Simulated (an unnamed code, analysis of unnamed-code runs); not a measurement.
# The self-interstitial Al_i (6-fold void) in AlH3 (R-3c) at charge +2, part 2 of 2

How does the lattice of AlH3 (R-3c) respond to Al_i (6-fold void) at charge +2, and which states lie at the filling edge? The model is a cell of 64 host atoms with 1 Al put in.

unnamed code; plane-wave PAW DFT, r2SCAN; relaxation and single points of a defect supercell at fixed charge in a uniform background.

So far: Set-up; Geometry, r2SCAN.

## Step 2: Geometry, r2SCAN (continued)

Level of this step: plane-wave PAW DFT, r2SCAN; relaxation of all atoms of a defect supercell at fixed charge in a uniform background (unnamed code).

Step by step:

| step | energy less that of the first step (eV) | largest force component (eV/Å) |
| --- | --- | --- |
| 1 | 0.0000 | 7.7877 |
| 2 | -3.6445 | 2.4080 |
| 3 | -4.1814 | 0.4235 |
| 4 | -4.3689 | 0.1319 |
| 5 | -4.3736 | 0.0313 |
| 6 | -4.3739 | 0.0053 |

The atoms that moved most (Å, from the sites as typed, ahead of the random displacement, the mean shift of all atoms taken out):

| atom | dx | dy | dz | length |
| --- | --- | --- | --- | --- |
| Al2 | 0.000 | 0.000 | -0.403 | 0.403 |
| Al17 | 0.211 | -0.084 | -0.031 | 0.229 |
| Al33 | -0.178 | -0.141 | -0.031 | 0.229 |
| Al9 | -0.033 | 0.224 | -0.031 | 0.229 |
| H47 | -0.120 | -0.101 | -0.057 | 0.167 |
| H53 | 0.147 | -0.054 | -0.057 | 0.167 |
| H30 | -0.027 | 0.154 | -0.057 | 0.167 |
| H40 | -0.136 | -0.066 | -0.049 | 0.159 |

The largest force component ends at 0.0053 eV/Å, within the tolerance of 0.01 eV/Å. The energy fell by 4.37 eV, counted from the randomly displaced start.

Neighbours of Al65 at the end:

| atom | distance (Å) |
| --- | --- |
| H22 | 1.703 |
| H15 | 1.704 |
| H37 | 1.704 |
| H19 | 1.756 |
| H36 | 1.756 |
| H16 | 1.756 |
| Al2 | 2.569 |
| Al9 | 2.794 |
| Al33 | 2.794 |
| Al17 | 2.794 |

## Step 3: Levels and charges at this geometry

The relaxed structure is kept and the sampling changed to a 2×2×2 shifted mesh. This run also reports how far each state near the gap is spread, and the spin density at the nuclei.

The sampling is now a 2×2×2 shifted mesh.

File qp2_M1.point/input.yaml:

```yaml
crystal:
  checkpoint: "../qp2_M1.relax_smeared.run"
  host: checkpoint
total_charge: 2
basis:
  ecutwfc: 500
  xc_grid: 2
hamiltonian:
  xc: r2scan
kpoints:
  mp_grid: { grid: [2, 2, 2], shift: [0.5, 0.5, 0.5] }
magnetization:
  spin_polarized: true
  initial_magnetization: 1
  spin_locking: { lock_magnetization: hard }
scf:
  occupations: { method: fermi_dirac, width: 0.01 }
  max_iter: 100
output:
  forces: true
  eigenvalues: true
  charged_corrections:
    epsilon: [4.62, 4.62, 4.82]
    static_epsilon: [11.29, 11.29, 13.67]
    defect_position: [0.090567, 0.090567, 0.090567]
  eigenstates: { localisation: true }
  populations: true
  efg: {}
  band_densities: [{ bands: [v1, v1] }, { bands: [c1, c1] }]
  write_density: true
  write_potential: true
  volumetric_format: npy
checkpoint:
  read: "../qp2_M1.relax_smeared.run"
  write: "../qp2_M1.point.run"
  compress: false
  write_wavefunctions: false
  write_every: 100000
```

On the command line:

```sh
> dft run input.yaml --threads 4 --pin off --max-ram 7536MiB --backend cpu --events-out ev --progress --plain --runs-dir out
```

Numbers of over 12 decimals in the logs are rounded to 6 here.

The program printed:

```text
[...]
crystal.checkpoint: the structure is that of <dir>, a `relax` run, at its step 6: its result, under r2scan at a charge of 2 e; 65 atoms read, 0 with a starting moment; crystal.structure_sha256 for this input is
[...]
Crystal: 65 atoms, lattice volume = 533.723 Å³
Basis set: ecut = 500 eV, 13541 PW (Γ), exchange–correlation on 144×144×144 points (8 copies of the dense FFT grid, shifted against one another)
Bands: 114, of which v1, the nominal top of the filled ones, is band 49 counted from 1 (48 counted from 0)
Symmetry: 1 space group operations
[...]
k-points: 4 of 8 (time reversal used)
[...]
Stability of the state it starts from, as read at its close in the collinear treatment: not read, because the mixer in use, unlike msr1, does not test its closes by its own steps (another_mixer); its run was given moments
Starting moments: Σ|m| = 1 μB on 65 of 65 sites; this step starts from the density that it was given
[...]
SCF iter  11: F=-9961.871111 eV  HF=-9961.871111 eV  |F-HF|=6.73e-11  |Δ(HF+E_count)|=   6.95e-9  Δρ=2.47e-7 (↑2.47e-7 ↓2.37e-7)  dr2=7.43e-10  dr2_τ=1.01e-11  dr2_m=3.68e-11  M=1.000 μB ∫|m|=1.111 μB  ethr=9.52e-12  ⟨swp⟩=6.0  Hψ=2831  notcnv=0
SCF 1 converged in 11 iterations: F = -9961.871111 eV  dr2 = 7.43e-10
[...]
this state was not tested for a lower state beside it, because the mixer in use, unlike msr1, does not test its closes by its own steps (another_mixer; see scf.mixing.algorithm and scf.lower_state_search)
SCF converged after 11 iterations
Magnetization: 1.0000 μB (49.0000 up, 48.0000 down)
Absolute magnetization: 1.1117 μB (∫|ρ↑−ρ↓|, with the PAW one-centre terms)
[...]
Per-site moments (μB) at R_I (Å): [(0.011624, 0.707137), (0.022321, 0.676088), (0.00213447, 0.702574), [... 62 left out ...]
Free energy (F): -9961.871111 eV
[...]
Internal energy: -9961.871111 eV  (E = F + TS)
E sigma→0 (E₀):  -9961.871111 eV
Fermi energy:    4.802463 (↑ 5.040092, ↓ 2.975546) eV
[...]
--- Forces (eV/Å), atoms counted from 1 ---
  atom   1  Al    -0.00019622     0.00010763    -0.01452077
  atom   2  Al     0.00060790    -0.00024623     0.07803674
  [... 6 atoms left out ...]
  atom   9  Al    -0.03039492    -0.11443391    -0.04807254
  [... 5 atoms left out ...]
  atom  15  H      0.06676078     0.05771178     0.04410532
  atom  16  H      0.06592771     0.09642626     0.04003317
  atom  17  Al    -0.08578982     0.08481657    -0.04982348
  [... 1 atom left out ...]
  atom  19  H      0.05158143    -0.10550445     0.03932740
  [... 2 atoms left out ...]
  atom  22  H      0.01776896    -0.08698665     0.04472969
  [... 13 atoms left out ...]
  atom  36  H     -0.11605406     0.00863878     0.03954035
  atom  37  H     -0.08286889     0.02853439     0.04492211
  [... 27 atoms left out ...]
  atom  65  Al    -0.00087829     0.00025024    -0.25144011
  max |Σ_I F_I| component: 6.94e-4 eV/Å
--- PAW observables at the nuclei: V_zz in 10²¹ V/m², potentials from the cell's mean, atoms counted from 1 ---
  [... 2 lines on atoms farther from the defect left out ...]
  atom   2  Al V_zz =    +1.132940   η = 0.0005   by run symmetry: allowed
            electrostatic potential = -1223.545221 V   contact ρ = 10066.392842 e/Å³   contact ρ_s (e/Å³): all electrons +3.442458, valence +3.360873
  [... 12 lines on atoms farther from the defect left out ...]
  atom   9  Al V_zz =    -1.477619   η = 0.4881   by run symmetry: allowed
[...]
atom  15  H  V_zz =    -0.745279   η = 0.8852   by run symmetry: allowed
[...]
atom  16  H  V_zz =    -0.555556   η = 0.4522   by run symmetry: allowed
[...]
atom  17  Al V_zz =    -1.478097   η = 0.4902   by run symmetry: allowed
[...]
atom  19  H  V_zz =    -0.555709   η = 0.4526   by run symmetry: allowed
[...]
atom  22  H  V_zz =    -0.745526   η = 0.8868   by run symmetry: allowed
[...]
atom  36  H  V_zz =    -0.555689   η = 0.4530   by run symmetry: allowed
[...]
atom  37  H  V_zz =    -0.745501   η = 0.8848   by run symmetry: allowed
[...]
atom  65  Al V_zz =    +0.168419   η = 0.0142   by run symmetry: allowed
[...]
F Makov-Payne    = n/a  (the rows are of the electrons' constant alone; dft place-levels tells what screens the charge)
[...]
--- Band table (eV; the first three rows and the last of 8) ---
[...]
[... further k-points left out ...]
--- Löwdin populations: 65 sites ---
  site symbol       q [e]    m [muB]
     0     Al      2.1827     0.0626
     1     Al      2.1847     0.2029
  [... 6 atoms left out ...]
     8     Al      2.1750     0.0956
  [... 5 atoms left out ...]
    14      H      1.2217    -0.0026
    15      H      1.1809    -0.0112
    16     Al      2.1749     0.0957
  [... 1 atom left out ...]
    18      H      1.1809    -0.0112
  [... 2 atoms left out ...]
    21      H      1.2217    -0.0026
  [... 13 atoms left out ...]
    35      H      1.1809    -0.0112
    36      H      1.2217    -0.0026
  [... 27 atoms left out ...]
    64     Al      2.2248     0.0050
  spilling = 0.009873 (of n_electrons = 97.000000)
--- Band densities, each state counted as filled ---
  window                                       electrons  max residual (eV)  cut levels
  bands: [v1, v1]                    1.000000 + 1.000000             3.8e-4           0
  bands: [c1, c1]                    1.000000 + 1.000000             3.0e-4           0
```

It took 99 s on 4 threads of Arm Neoverse V1, shared host; peak memory 2.3 GiB; 6.2 min of CPU time.

The column dr2 measures how far the density is from self-consistency, as an energy; F and HF (Harris–Foulkes) agree once it is small.

Under r2SCAN at a 2×2×2 shifted mesh the largest force component on this structure is 0.25 eV/Å, so it isn't at rest in these settings.

From eigenstates.tsv, first k-point; energies on the run's zero. The participation number counts the atoms that a state is spread over, of 65; bands count from 0.

```csv
spin,band,energy (eV),occupation,participation,largest share on,share
down,42,0.575,1.00,37.2,H52,0.05
down,43,0.628,1.00,34.3,H59,0.05
down,44,0.691,1.00,38.4,H12,0.05
down,45,0.695,1.00,26.6,H46,0.07
down,46,1.175,1.00,33.7,H60,0.05
down,47,1.182,1.00,33.6,H7,0.05
down,48,4.751,0.00,45.1,Al2,0.05
down,49,5.279,0.00,47.6,Al65,0.06
down,50,5.582,0.00,58.9,H15,0.03
down,51,5.708,0.00,59.4,H21,0.03
down,52,5.864,0.00,52.6,Al65,0.04
up,43,0.611,1.00,35.2,H59,0.05
up,44,0.672,1.00,38.2,H12,0.04
up,45,0.673,1.00,26.5,H46,0.07
up,46,1.159,1.00,33.7,H60,0.06
up,47,1.164,1.00,33.6,H7,0.05
up,48,4.414,1.00,38.4,Al2,0.07
up,49,5.215,0.00,48.5,Al65,0.05
up,50,5.454,0.00,57.4,H15,0.03
up,51,5.625,0.00,58.3,H21,0.03
up,52,5.711,0.00,52.5,Al65,0.04
up,53,6.357,0.00,52.2,H37,0.03
```

Löwdin populations of the atoms near the centre, and their excess over far atoms of the same element, which can also hold differences between inequivalent host sites (the log counts sites from 0):

```csv
atom,distance from the centre (Å),electrons,excess
Al65,0.03,2.225,0.061
H22,1.72,1.222,-0.016
H15,1.72,1.222,-0.016
H37,1.72,1.222,-0.016
H19,1.73,1.181,-0.057
H36,1.73,1.181,-0.057
H16,1.74,1.181,-0.057
Al2,2.53,2.185,0.021
```

The atoms' spheres hold 0.23 of the 1 μB, none over 0.03 μB.

Contact couplings A = (2/3) μ0 ge μB gN μN ρs / (2S h), for each element's most abundant magnetic isotope:

```
atom  isotope  distance from the centre (Å)  contact spin density (e/Å³)  A (MHz)
 Al2     27Al                          2.53                         3.44    594.6
Al17     27Al                          2.79                         1.79    309.7
 Al9     27Al                          2.79                         1.79    309.6
Al33     27Al                          2.79                         1.79    309.5
 Al1     27Al                          3.79                         1.67    288.7
Al34     27Al                          3.24                         1.60    276.5
Al10     27Al                          3.24                         1.60    276.4
Al18     27Al                          3.25                         1.60    276.3
Al57     27Al                          5.12                        0.912    157.5
Al42     27Al                          4.92                        0.855    147.7
```

Spin density in the ac plane at fractional y = 0.091, through the centre, with atoms of H and Al within 0.45 Å of it.

Values in units of 1e-2 e/Å³, 13 rows by 16 columns, each cell a mean:
```
 3.9  1.1 -0.2  0.3 -0.1  0.3  1.2  1.1  0.5  0.1  0.0  0.2  0.3  0.0  0.8  2.8
 1.6  1.0 -0.1  0.3  0.5  0.1  0.2  0.6  0.6  0.2  0.0  0.2  0.4  0.3  0.0  0.6
 0.2  0.2  0.0  0.1  0.4  0.3  0.1  0.1  0.1  0.1  0.0  0.0  0.2  0.4  0.2  0.0
 0.0  0.0  0.0  0.0  0.0  0.0  0.0  0.0  0.0  0.0  0.0  0.0  0.0  0.1  0.1  0.1
 0.0  0.0  0.0  0.0  0.1  0.1  0.1  0.0  0.0  0.0  0.0  0.0  0.1  0.1  0.1  0.0
 0.0  0.0  0.0  0.0  0.1  0.4  0.6  0.4  0.1  0.0  0.0  0.0  0.2  0.6  0.6  0.3
 0.2  0.0  0.0  0.1  0.1  0.4  0.7  0.6  0.3  0.0  0.0  0.0 -0.1  0.6  1.2  0.7
 1.0  0.2  0.0  0.2  0.2  0.1  0.2  0.4  0.4  0.1  0.0  0.3  0.3  0.0  0.6  1.2
 0.8  0.6  0.0  0.2  0.6  0.4  0.1  0.1  0.2  0.1  0.0  0.5  1.3  1.1  0.3  0.3
 0.1  0.3  0.2  0.0  0.4  0.7  0.4  0.1  0.0  0.0  0.0  0.2  0.9  1.8  1.4  0.4
 0.2  0.1  0.2  0.1  0.0  0.1  0.1  0.1  0.0  0.0  0.0  0.0  0.0 -0.2 -0.3  0.2
 0.1  0.0  0.1  0.2  0.3  0.3  0.1  0.0  0.0  0.0  0.0  0.0  0.1  0.2  0.3  0.2
 2.6  0.4  0.0  0.0  0.2  1.1  1.2  0.5  0.1  0.0  0.0  0.1  0.0  0.6  2.2  3.8
```
Columns run along a (9.4 Å), rows up along c (9.4 Å). Atoms in or near the plane, at fractional coordinates: H at (0.37, 0.19), H at (0.31, 0.45), H at (0.37, 0.70), H at (0.30, 0.95), H at (0.88, 0.18), H at (0.81, 0.44), H at (0.87, 0.70), H at (0.79, 0.95), Al at (0.09, 0.09).

Valence density in the ac plane at fractional y = 0.091, through the centre, with atoms of H and Al within 0.45 Å of it. It is the smooth field of the valence electrons, not physical close to the nuclei.

Values in units of 1e-1 e/Å³, 13 rows by 16 columns, each cell a mean:
```
2.9 3.6 2.3 2.2 5.9 7.2 2.7 1.6 2.5 2.7 1.3 1.3 5.6 7.9 3.3 1.7
1.6 2.4 2.0 1.3 1.5 2.3 1.7 1.2 1.7 2.6 2.0 1.1 1.7 3.2 2.7 1.5
0.9 1.0 0.8 0.9 1.7 1.9 1.0 0.6 0.8 1.0 1.0 1.0 1.9 2.3 1.3 0.8
0.5 0.6 0.5 0.6 2.5 7.7 4.7 0.9 0.4 0.5 0.4 0.6 2.5 8.2 5.0 1.0
0.5 0.3 0.3 0.3 1.0 4.9 6.8 2.2 0.5 0.2 0.2 0.3 1.0 4.4 6.5 2.2
1.0 0.4 0.3 0.7 1.4 1.7 2.3 2.0 0.9 0.4 0.3 0.6 1.2 1.6 2.2 1.9
2.1 1.6 0.7 1.2 5.0 6.6 2.7 1.6 2.1 1.5 0.7 1.1 3.9 5.5 2.6 1.3
2.3 3.2 1.9 1.1 2.9 7.0 4.2 1.9 2.3 2.9 1.6 1.0 2.6 6.3 4.0 1.9
1.3 1.7 1.5 1.1 1.3 1.8 1.7 1.1 1.1 1.5 1.3 1.0 1.2 1.8 1.7 1.2
1.4 1.5 0.9 0.8 2.2 3.9 2.0 0.7 0.6 0.7 0.6 0.6 1.6 3.3 2.3 1.2
1.4 1.5 1.2 0.7 1.7 7.3 7.4 1.7 0.4 0.3 0.3 0.3 1.2 6.0 9.1 3.3
1.6 0.6 1.0 1.5 1.2 2.2 4.2 2.5 0.7 0.3 0.3 0.5 0.8 1.8 4.6 4.0
2.6 1.7 1.2 3.2 4.9 3.1 1.8 1.7 1.5 0.8 0.5 1.4 3.5 2.8 1.9 2.3
```
Columns run along a (9.4 Å), rows up along c (9.4 Å). Atoms in or near the plane, at fractional coordinates: H at (0.37, 0.19), H at (0.31, 0.45), H at (0.37, 0.70), H at (0.30, 0.95), H at (0.88, 0.18), H at (0.81, 0.44), H at (0.87, 0.70), H at (0.79, 0.95), Al at (0.09, 0.09).

Electrostatic potential energy in the ac plane at fractional y = 0.091, through the centre, with atoms of H and Al within 0.45 Å of it. With pseudopotentials it is smooth inside the atoms' cores, unlike the true potential.

Ten even steps from '0' (-15 eV) to '9' (8 eV), each cell a mean:
```
56643561055100378997114212
36777776356421268898635411
36788888888764467888877642
67889888888887778888778876
88899988788999999988777888
99999998778999999998766889
99999998316899999999831689
99999999602899999999961289
99999999865799999999986578
89999999876789999999986557
68999998864357899999875212
26899986662014789999765100
03789983044001479998514300
03689986236311368888723631
45688888778753468888877875
77889887788887778887788888
88899987778998889988778888
77889987678999999998777887
44578998526899999999863575
00137899602899999999960053
02202789864799999999985243
12530478876778999999988775
40230267875346899999876667
64100254564113689998565335
```
Columns run along a (9.4 Å; values clipped at the 3rd and 97th percentile), rows up along c (9.4 Å). Atoms in or near the plane, at fractional coordinates: H at (0.37, 0.19), H at (0.31, 0.45), H at (0.37, 0.70), H at (0.30, 0.95), H at (0.88, 0.18), H at (0.81, 0.44), H at (0.87, 0.70), H at (0.79, 0.95), Al at (0.09, 0.09).

From the caveats of place-levels on the r2SCAN run of this state at a 2×2×2 shifted mesh, each cut to its opening words:

- charge +2 (1 μB): it parts from the run at its places by a charge that spreads by about 2.4 Å along one vector (1.3 Å or more is wide), by its potential at epsilon [4.62, 4.62, [...]
- charge +2 (1 μB): its alignment with the host at atomic sites is doubtful: the mean over the far sites moves by -0.0747 eV from their farther parts to their nearer, more than [...]
- charge +2 (1 μB): the host's ions (past the first shell or, of a walk that freed a part, those that it held) aren't shown at rest: they stand up to 0.229 Å off their sites, 0.98 [...]
- charge +2 (1 μB): its sublattices stand up to 0.0372 Å off the host's, which by the two runs' forces adds about +0.09 eV to its energy against the host's, and moves the band [...]
- charge +2 (1 μB): its moments are held at its close (magnetization.spin_locking), by a field of 0.052 eV a Bohr magneton, and its energy and levels are of the state that this [...]
- charge +2 (1 μB): flagged: stability check not made

## Step 4: Results

```
charge                                                                 : +2
total moment                                                           : 1.00 μB, locked in the input
energy gained in the first finished relaxation of this state as set up : 4.37 eV, from the start as set up
largest displacement from the places given at the start                : 0.40 Å
neighbours of Al65                                                     : H 1.70, H 1.70, H 1.70, H 1.76, H 1.76, H 1.76 Å
states at the filling edge                                             : highest filled above lowest empty
```

What this shows: At charge +2 the cell relaxes by 4.37 eV from its start (a figure that depends in part on that start) in its first finished relaxation; after the last one (r2SCAN) atoms stand up to 0.40 Å from the places given at the start. place-levels (r2SCAN) holds charge +2 at 1 μB, and puts (+3/+2) at 2.77 eV above the valence top, with a gap of 3.04 eV. The energy fell by 4.374 eV from the randomly displaced start; against the sites as typed, Al2 ends farthest off, by 0.40 Å, once the mean shift is taken out. Against a neutral run at the same places, place-levels reads the difference in charge as wide (2.43 Å where it is widest against the cell, wide from 1.26 Å); the carrier so read can be that of either run. Under r2SCAN at a 2×2×2 shifted mesh, the highest filled level lies above the lowest empty one, over k-points or spin channels, under a smearing of 0.01 eV. Under r2SCAN the spin or a carrier reads as spread out; as far as it is, those hyperfine couplings shrink as the cell grows and aren't those of a centre alone. Limits: the images are only 8.9 Å apart; r2SCAN makes the gap too small and tends to spread out bound carriers; force components of up to 0.25 eV/Å remain in a run at the final settings.

[Logs are printed without paths, hosts, clocks, repeated set-up lines and the standing remarks that a program may print on its own settings, such as how far it seeks lower states.]

[Hosts, paths, dates, database ids (printed as entryN), source tags and the programs' standing remarks are cut or masked in the printed files.]

[A defect's name tells the site on which it was built; relaxed atoms can leave that site.]

[For some hosts the program warned that the k-mesh of the response run may be too coarse for force constants and the static dielectric constant; such warnings are not shown here.]
